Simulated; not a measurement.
## Charge state +1 of H_O in MgO (Fm-3m)

How does the lattice of MgO (Fm-3m) respond to H_O at charge +1, and which states lie at the filling edge? The model is a cell of 54 host atoms with 1 O taken out and 1 H put in.

Program: an electronic-structure code. Level of theory: plane-wave PAW DFT, r2SCAN; relaxation and single points of a defect supercell at fixed charge in a uniform background. Results are calculated unless marked as measured.

## 1. The structure

The cell holds 54 atoms: 27 Mg, 26 O and 1 H. Its edges and angles: a = 8.919 Å, b = 8.919 Å, c = 8.919 Å, α = 60.0°, β = 60.0°, γ = 60.0°. It derives from MgO (space group Fm-3m). Nearest the centre at fractional (0.500, 0.500, 0.500): H28 at 0.00 Å, Mg51 at 2.10 Å, Mg47 at 2.10 Å, Mg35 at 2.10 Å, Mg45 at 2.10 Å, Mg29 at 2.10 Å, Mg33 at 2.10 Å, O26 at 2.97 Å. The cell carries charge +1.

Structure file:

```xyz
54
Lattice="0.0000 6.3066 6.3066 6.3066 0.0000 6.3066 6.3066 6.3066 0.0000" Properties=species:S:1:pos:R:3 pbc="T T T"
Mg    0.0000    0.0000    0.0000
O     2.1022    2.1022    2.1022
Mg    2.1022    2.1022    0.0000
O     4.2044    4.2044    2.1022
Mg    4.2044    4.2044    0.0000
O     6.3066    6.3066    2.1022
Mg    2.1022    0.0000    2.1022
O     4.2044    2.1022    4.2044
Mg    4.2044    2.1022    2.1022
O     6.3066    4.2044    4.2044
Mg    6.3066    4.2044    2.1022
O     8.4088    6.3066    4.2044
Mg    4.2044    0.0000    4.2044
O     6.3066    2.1022    6.3066
Mg    6.3066    2.1022    4.2044
O     8.4088    4.2044    6.3066
Mg    8.4088    4.2044    4.2044
O    10.5110    6.3066    6.3066
Mg    0.0000    2.1022    2.1022
O     2.1022    4.2044    4.2044
Mg    2.1022    4.2044    2.1022
O     4.2044    6.3066    4.2044
Mg    4.2044    6.3066    2.1022
O     6.3066    8.4088    4.2044
Mg    2.1022    2.1022    4.2044
O     4.2044    4.2044    6.3066
Mg    4.2044    4.2044    4.2044
H     6.3066    6.3066    6.3066
Mg    6.3066    6.3066    4.2044
O     8.4088    8.4088    6.3066
Mg    4.2044    2.1022    6.3066
O     6.3066    4.2044    8.4088
Mg    6.3066    4.2044    6.3066
O     8.4088    6.3066    8.4088
Mg    8.4088    6.3066    6.3066
O    10.5110    8.4088    8.4088
Mg    0.0000    4.2044    4.2044
O     2.1022    6.3066    6.3066
Mg    2.1022    6.3066    4.2044
O     4.2044    8.4088    6.3066
Mg    4.2044    8.4088    4.2044
O     6.3066   10.5110    6.3066
Mg    2.1022    4.2044    6.3066
O     4.2044    6.3066    8.4088
Mg    4.2044    6.3066    6.3066
O     6.3066    8.4088    8.4088
Mg    6.3066    8.4088    6.3066
O     8.4088   10.5110    8.4088
Mg    4.2044    4.2044    8.4088
O     6.3066    6.3066   10.5110
Mg    6.3066    6.3066    8.4088
O     8.4088    8.4088   10.5110
Mg    8.4088    8.4088    8.4088
O    10.5110   10.5110   10.5110
```

Screening for the image-charge correction: ε∞ = 3.23, ε0 = 10.09, from a response run on this crystal (DFPT, PBEsol) at that run's own cell.

The cell's shortest repeat is 8.9 Å.

## 2. Relaxing the atoms, r2SCAN

Each atom starts 0.05 Å or so off its site in a random direction: a symmetric start keeps its symmetry, and would miss off-centre moves and Jahn–Teller distortions. Forces are taken at one point at (¼, ¼, ¼). The cell holds 1 electron fewer than the neutral one, with a uniform background that keeps it neutral on the whole.

File qp1.relax/input.yaml:

```yaml
crystal:
  lattice:
    - [0.0, 2.10219755, 2.10219755]
    - [2.10219755, 0.0, 2.10219755]
    - [2.10219755, 2.10219755, 0.0]
  atoms:
    - { symbol: Mg, position: [0.0, 0.0, 0.0] }
    - { symbol: O, position: [0.5, 0.5, 0.5] }
  supercell: [3, 3, 3]
  defects: [{ substitution: { at: 27, symbol: H } }]
total_charge: 1
basis:
  ecutwfc: 500
  xc_grid: 2
hamiltonian:
  xc: r2scan
kpoints:
  mp_grid: { grid: [1, 1, 1], shift: [0.25, 0.25, 0.25] }
scf:
  occupations: { method: fixed }
  max_iter: 60
output:
  forces: true
  charged_corrections: { epsilon: 3.23, static_epsilon: 10.09 }
relax:
  f_tol: 0.02
  max_steps: 80
  random_displacement: { amplitude: 0.05, seed: 9510 }
checkpoint:
  write: "../qp1.relax.run"
  compress: false
  write_wavefunctions: true
  write_every: 100000
```

On the command line:

```console
$ dft run input.yaml --threads 4 --pin off --max-ram 7536MiB --backend cpu --events-out ev --progress --plain --runs-dir out
```

Numbers of over 12 decimals in the logs are rounded to 6 here.

Log:

```text
[... repeated set-up lines and file paths are left out, and long positions are rounded to six places ...]
Engine: dft, aarch64-unknown-linux-gnu
Pseudopotentials: kind: paw
Pseudopotential: Mg, paw, valence charge 10, recommended cutoff 500 eV (meta_gga), Mg.paw
Pseudopotential: O, paw, valence charge 6, recommended cutoff 500 eV (meta_gga), O.paw
Pseudopotential: H, paw, valence charge 1, recommended cutoff 500 eV (meta_gga), H.paw
Functional definition: r2SCAN
  parameter k0 = 0.174
  parameter k1 = 0.065
  parameter a1 = 4.9479
  exchange = r2scan_x(k0 = k0, k1 = k1, a1 = a1)
  correlation = r2scan_c
Crystal: 54 atoms, lattice volume = 501.666 Å³
Basis set: ecut = 500 eV, 12675 PW (Γ), exchange–correlation on 144×144×144 points (8 copies of the dense FFT grid, shifted against one another)
Bands: 267, of which v1, the nominal top of the filled ones, is band 213 counted from 1 (212 counted from 0)
Symmetry: 1 space group operations
k-points: 1
Non-local potential: Mg, projectors of the file, l = 0: 3, l = 1: 2, l = 2: 1
Non-local potential: O, projectors of the file, l = 0: 2, l = 1: 2, l = 2: 1
Non-local potential: H, projectors of the file, l = 0: 2, l = 1: 1
PAW form: soft (Blöchl's): semilocal exchange-correlation on the pseudo side does not see the compensation charge
PAW frozen core: Mg, regenerated for the run's functional (the file was generated under x = pbe(κ = 0.804, μ = 0.219515), c = pbe(β = 0.066725))
PAW frozen core: O, regenerated for the run's functional (the file was generated under x = pbe(κ = 0.804, μ = 0.219515), c = pbe(β = 0.066725))
PAW one-centre angular grid: Mg, 302 points (default); XC on 224 Gauss nodes
PAW one-centre angular grid: O, 302 points (default); XC on 160 Gauss nodes
PAW one-centre angular grid: H, 302 points (default); XC on 160 Gauss nodes
Initial density: superposition of atomic densities (neutral atoms scaled as one to the charged cell's electrons: chi_scale 0, normalization atom), corrected by the library's trained network
Initial wavefunctions: pseudopotential atomic-orbital guess
Functional: x = r2scan, c = r2scan; τ floored in thin density (d = 2e-4 eV/Å³)
SCF iter   1: F=—  HF=-66905.943572 eV  |F-HF|=—  |Δ(HF+E_count)|=         —  Δρ=1.68e-2  dr2=1.16e0  dr2_τ=1.96e0  ethr=1.77e-3  ⟨swp⟩=5.0  Hψ=778  notcnv=0  defer=52
preconditioner: auto → Resta (q_TF=auto, 2.655 Å⁻¹)  ε∞=2.9  [insulator: Δε(μ)=5.980 eV  Ē_g=17.301 eV  n_scr=168 (ndim 8)  ℏωp=24.0 eV  f_vac=0.000  ε∞_Penn≈2.9]
SCF iter   2: F=—  HF=-66907.937217 eV  |F-HF|=—  |Δ(HF+E_count)|=    1.99e0  Δρ=7.69e-3  dr2=2.64e-1  dr2_τ=1.20e-2  ethr=2.73e-4  ⟨swp⟩=3.0  Hψ=472  notcnv=0  defer=52
SCF iter   3: F=—  HF=-66907.911483 eV  |F-HF|=—  |Δ(HF+E_count)|=   2.57e-2  Δρ=2.08e-3  dr2=1.59e-2  dr2_τ=1.28e-3  ethr=6.20e-5  ⟨swp⟩=3.0  Hψ=408  notcnv=0  defer=52
SCF iter   4: F=—  HF=-66907.913661 eV  |F-HF|=—  |Δ(HF+E_count)|=   2.18e-3  Δρ=1.01e-3  dr2=4.05e-3  dr2_τ=6.04e-4  ethr=3.72e-6  ⟨swp⟩=2.0  Hψ=472  notcnv=0  defer=52
SCF iter   5: F=—  HF=-66907.913551 eV  |F-HF|=—  |Δ(HF+E_count)|=   1.10e-4  Δρ=2.51e-4  dr2=2.39e-4  dr2_τ=1.80e-5  ethr=9.50e-7  ⟨swp⟩=2.0  Hψ=324  notcnv=0  defer=52
SCF iter   6: F=—  HF=-66907.913678 eV  |F-HF|=—  |Δ(HF+E_count)|=   1.27e-4  Δρ=7.38e-5  dr2=2.48e-5  dr2_τ=2.12e-6  ethr=5.62e-8  ⟨swp⟩=2.0  Hψ=405  notcnv=0  defer=52
SCF iter   7: F=-66907.913676 eV  HF=-66907.913675 eV  |F-HF|=6.56e-7  |Δ(HF+E_count)|=   3.32e-6  Δρ=2.23e-5  dr2=1.28e-6  dr2_τ=2.29e-7  ethr=2.35e-9  ⟨swp⟩=4.0  Hψ=784  notcnv=0
SCF 1 converged in 7 iterations: F = -66907.913676 eV  dr2 = 1.28e-6
  greatest PAW one-centre occupation: 1.000 electrons in one spin orbital (limit 2), on the Mg atom at site 8 (counted from 0), in its partial waves of l = 0
relax step   1: F+E_penalty+E_count = -66907.91367574 eV  Δ(F+E_penalty+E_count) = +0.000e0 eV  max|allowed force component| = 2.124e0 eV/Å  Δτ_max = 0.0000 Å  (7 SCF iters, dr2 threshold 1.00e-5 eV, accepted)
[... the SCF cycles and remarks between the steps are left out from here to the last step ...]
relax step   2: F+E_penalty+E_count = -66909.11307647 eV  Δ(F+E_penalty+E_count) = -1.199e0 eV  max|allowed force component| = 6.160e-1 eV/Å  Δτ_max = 0.1114 Å  (6 SCF iters, dr2 threshold 1.00e-4 eV, accepted)
relax step   3: F+E_penalty+E_count = -66909.45861629 eV  Δ(F+E_penalty+E_count) = -3.455e-1 eV  max|allowed force component| = 3.437e-2 eV/Å  Δτ_max = 0.0668 Å  (6 SCF iters, dr2 threshold 2.37e-5 eV, accepted)
SCF iter   1: F=—  HF=-66909.458458 eV  |F-HF|=—  |Δ(HF+E_count)|=         —  Δρ=3.14e-4  dr2=2.43e-4  dr2_τ=1.42e-3  ethr=6.70e-7  ⟨swp⟩=5.0  Hψ=571  notcnv=0  defer=52
SCF iter   2: F=—  HF=-66909.458525 eV  |F-HF|=—  |Δ(HF+E_count)|=   6.74e-5  Δρ=1.72e-4  dr2=7.47e-5  dr2_τ=5.92e-6  ethr=5.70e-8  ⟨swp⟩=2.0  Hψ=442  notcnv=0  defer=52
SCF iter   3: F=—  HF=-66909.459113 eV  |F-HF|=—  |Δ(HF+E_count)|=   5.88e-4  Δρ=2.51e-5  dr2=1.58e-6  dr2_τ=5.03e-7  ethr=1.75e-8  ⟨swp⟩=2.0  Hψ=426  notcnv=0  defer=50
SCF iter   4: F=—  HF=-66909.459114 eV  |F-HF|=—  |Δ(HF+E_count)|=   7.66e-7  Δρ=1.10e-5  dr2=2.54e-7  dr2_τ=3.26e-8  ethr=3.70e-10  ⟨swp⟩=2.0  Hψ=322  notcnv=0  defer=50
SCF iter   5: F=-66909.459114 eV  HF=-66909.459114 eV  |F-HF|=2.27e-8  |Δ(HF+E_count)|=   1.94e-7  Δρ=4.17e-6  dr2=6.03e-8  dr2_τ=9.00e-9  ethr=2.35e-11  ⟨swp⟩=4.0  Hψ=792  notcnv=0
SCF 4 converged in 5 iterations: F = -66909.459114 eV  dr2 = 6.03e-8
relax step   4: F+E_penalty+E_count = -66909.45911400 eV  Δ(F+E_penalty+E_count) = -4.977e-4 eV  max|allowed force component| = 3.788e-3 eV/Å  Δτ_max = 0.0028 Å  (5 SCF iters, accepted)
NSCF: frozen V_eff on 1 k-points
the band table was solved once a step of the walk had ended and its energy, with any forces and stress, was formed, with the checks that follow a solve (1105 applications of the Hamiltonian). They found nothing against the state; [...]
iter 1 solved again at ethr=1.42e-11 eV; its pass at ethr=3.10e-3 eV (dr2=6.06e-8 eV) is discarded
SCF iter   1: F=—  HF=-66909.459114 eV  |F-HF|=—  |Δ(HF+E_count)|=         —  Δρ=4.17e-6  dr2=6.03e-8  dr2_τ=9.00e-9  ethr=1.42e-11  ⟨swp⟩=1.0  Hψ=745  notcnv=0
SCF iter   2: F=-66909.459114 eV  HF=-66909.459114 eV  |F-HF|=5.59e-9  |Δ(HF+E_count)|=   1.83e-9  Δρ=1.48e-6  dr2=7.58e-9  dr2_τ=1.72e-9  ethr=1.42e-11  ⟨swp⟩=3.0  Hψ=589  notcnv=0
SCF 5 converged in 2 iterations: F = -66909.459114 eV  dr2 = 7.58e-9
NSCF: frozen V_eff on 1 k-points
the band table was solved once a step of the walk had ended and its energy, with any forces and stress, was formed, with the checks that follow a solve (785 applications of the Hamiltonian). They found nothing against the state; [...]
SCF converged after 2 iterations
Free energy (F): -66909.459114 eV
Harris-Foulkes:  -66909.459114 eV  (|F-HF|=5.59e-9)
Internal energy: -66909.459114 eV  (E = F + TS)
E sigma→0 (E₀):  -66909.459114 eV
Fermi energy:    7.612706 eV
--- Per-component energies (eV) ---
  E_band       = -8445.615616
  E_kinetic    = 6757.187962
  E_local      = -43584.806090  (includes V_loc(G=0)·N_el)
  E_nonlocal   = 3801.418233
  E_hartree    = 15178.659575
  E_xc         = -2714.412972
  E_vxc        = -3917.123390  (∫ρ·V_xc dr)
  E_paw        = -12152.783255  (= ΣΔE_a)
  E_vpaw       = -2112.731978  (= ΣTr[D̂ρ^β])
  E_aug_tail   = 0.026487  (compensation charges beyond the density's cutoff)
  E_vtau       = 253.094547  (kinetic-family band-sum trace: ∫τ·v_τ [+ j·A + Jᵃ·Aᵃ] dr)
  E_ewald      = -34193.210969
  E_core_change = -1.538084  (= ΣΔE_core)
  E_smearing   = -0.000000  (= −TS)
  E_closure    = 0.000000  (closes the sum)
  E_deformation_potential = 18.317031  (in the stress; not in F)
  Σ components = -66909.459114   (vs F -66909.459114, Δ=0.00e0)
--- Forces (eV/Å), atoms counted from 1 ---
  atom   1  Mg    -0.00149629    -0.00006058    -0.00041028
  atom   2  O      0.00081691     0.00068292     0.00024585
  [... 9 atoms left out ...]
  atom  12  O     -0.00052210     0.00031555    -0.00030895
  [... 15 atoms left out ...]
  atom  28  H     -0.00026069     0.00015157     0.00004436
  atom  29  Mg    -0.00181739    -0.00040337    -0.00018302
  atom  30  O      0.00100860     0.00056799    -0.00262019
  [... 1 atom left out ...]
  atom  32  O     -0.00103232     0.00085130    -0.00055530
  atom  33  Mg    -0.00204391    -0.00130726    -0.00047858
  [... 1 atom left out ...]
  atom  35  Mg     0.00126915     0.00190259     0.00108953
  [... 9 atoms left out ...]
  atom  45  Mg    -0.00098653    -0.00119205    -0.00077855
  [... 1 atom left out ...]
  atom  47  Mg     0.00096027     0.00007071     0.00002287
  [... 3 atoms left out ...]
  atom  51  Mg     0.00074567     0.00060902     0.00193331
  [... 3 atoms left out ...]
  max |Σ_I F_I| component: 1.80e-2 eV/Å
--- Charged-cell corrections in eV (Makov–Payne, q = +1.000 e, ε = 10.090) ---
  F (periodic)     = -66909.459114  (uncorrected; the corrections below are reported, never added to it)
  E_corr1          = +0.259377  (monopole, q²α_M/2εL)
  F Makov-Payne    = -66909.199737  (F + E_corr1; no measured alignment; for a localised charge, not one spread in a band: unchecked)
  no potential alignment in this run, which stands beside a crystal: run the host's input off dft write-host-input, and read the two finished runs by dft place-levels (neither reads a slab, a wire or a sheet, whose cell leaves a vacuum)
--- Band table (eV) ---
  k-point 0: bands = ["-67.4078", "-67.4063", "-67.4062", "-67.4062", [... 259 left out ...] "21.2032", "21.3129", "21.3131", "21.4222"]
--- Relaxed structure (4 steps of the walk, 4 accepted, 0 SCFs on fresh bases) ---
  F+E_penalty+E_count = -66909.45911400 eV   max|allowed force component| = 3.788e-3 eV/Å
  atoms:
    - { symbol: Mg, position: [-2.0626593500099244e-5, 7.463054060746274e-5, 0.000298] }
    - { symbol: O, position: [0.166465, 0.166562, 0.166735] }
    [... 9 atoms left out ...]
    - { symbol: O, position: [0.169743, 0.500092, 0.830503] }
    [... 15 atoms left out ...]
    - { symbol: H, position: [0.499966, 0.500105, 0.500278] }
    - { symbol: Mg, position: [0.325761, 0.325883, 0.674323] }
    - { symbol: O, position: [0.500035, 0.500111, 0.830492] }
    [... 1 atom left out ...]
    - { symbol: O, position: [0.499965, 0.830336, 0.170045] }
    - { symbol: Mg, position: [0.325751, 0.674132, 0.326093] }
    [... 1 atom left out ...]
    - { symbol: Mg, position: [0.325937, 0.674300, 0.674469] }
    [... 9 atoms left out ...]
    - { symbol: Mg, position: [0.674028, 0.325864, 0.326081] }
    [... 1 atom left out ...]
    - { symbol: Mg, position: [0.674214, 0.326041, 0.674484] }
    [... 3 atoms left out ...]
    - { symbol: Mg, position: [0.674176, 0.674274, 0.326260] }
    [... 3 atoms left out ...]
```

It took 67 s on 4 threads of Arm Neoverse V1, shared host; peak memory 1.5 GiB; 3.5 min of CPU time.

Step by step:

| step | energy less that of the first step (eV) | largest force component (eV/Å) |
| --- | --- | --- |
| 1 | 0.0000 | 2.1239 |
| 2 | -1.1994 | 0.6160 |
| 3 | -1.5449 | 0.0344 |
| 4 | -1.5454 | 0.0038 |

The atoms that moved most (Å, from the sites as typed, ahead of the random displacement, the mean shift of all atoms taken out):

| atom | dx | dy | dz | length |
| --- | --- | --- | --- | --- |
| Mg47 | 0.001 | 0.095 | 0.001 | 0.095 |
| Mg33 | -0.001 | -0.095 | -0.001 | 0.095 |
| Mg29 | -0.001 | -0.001 | -0.095 | 0.095 |
| Mg45 | -0.095 | -0.001 | -0.001 | 0.095 |
| Mg35 | 0.095 | 0.001 | 0.001 | 0.095 |
| Mg51 | 0.001 | 0.001 | 0.095 | 0.095 |
| O24 | 0.000 | -0.020 | 0.020 | 0.028 |
| O12 | -0.020 | 0.000 | 0.020 | 0.028 |

The largest force component ends at 0.0038 eV/Å, within the tolerance of 0.02 eV/Å. The energy fell by 1.55 eV, counted from the randomly displaced start.

Neighbours of H28 at the end:

| atom | distance (Å) |
| --- | --- |
| Mg51 | 2.197 |
| Mg35 | 2.197 |
| Mg33 | 2.197 |
| Mg29 | 2.197 |
| Mg45 | 2.197 |
| Mg47 | 2.198 |
| O12 | 2.945 |
| O32 | 2.945 |
| O26 | 2.945 |
| O16 | 2.945 |
| O24 | 2.945 |
| O34 | 2.945 |
| O44 | 2.945 |
| O30 | 2.945 |
| O22 | 2.946 |
| O40 | 2.946 |

(Continued in part 2 of 2.)

[Logs are printed without paths, hosts, clocks, repeated set-up lines and the standing remarks that a program may print on its own settings, such as how far it seeks lower states.]

[Hosts, paths, dates, database ids (printed as entryN), source tags and the programs' standing remarks are cut or masked in the printed files.]

[A defect's name tells the site on which it was built; relaxed atoms can leave that site.]

[For some hosts the program warned that the k-mesh of the response run may be too coarse for force constants and the static dielectric constant; such warnings are not shown here.]
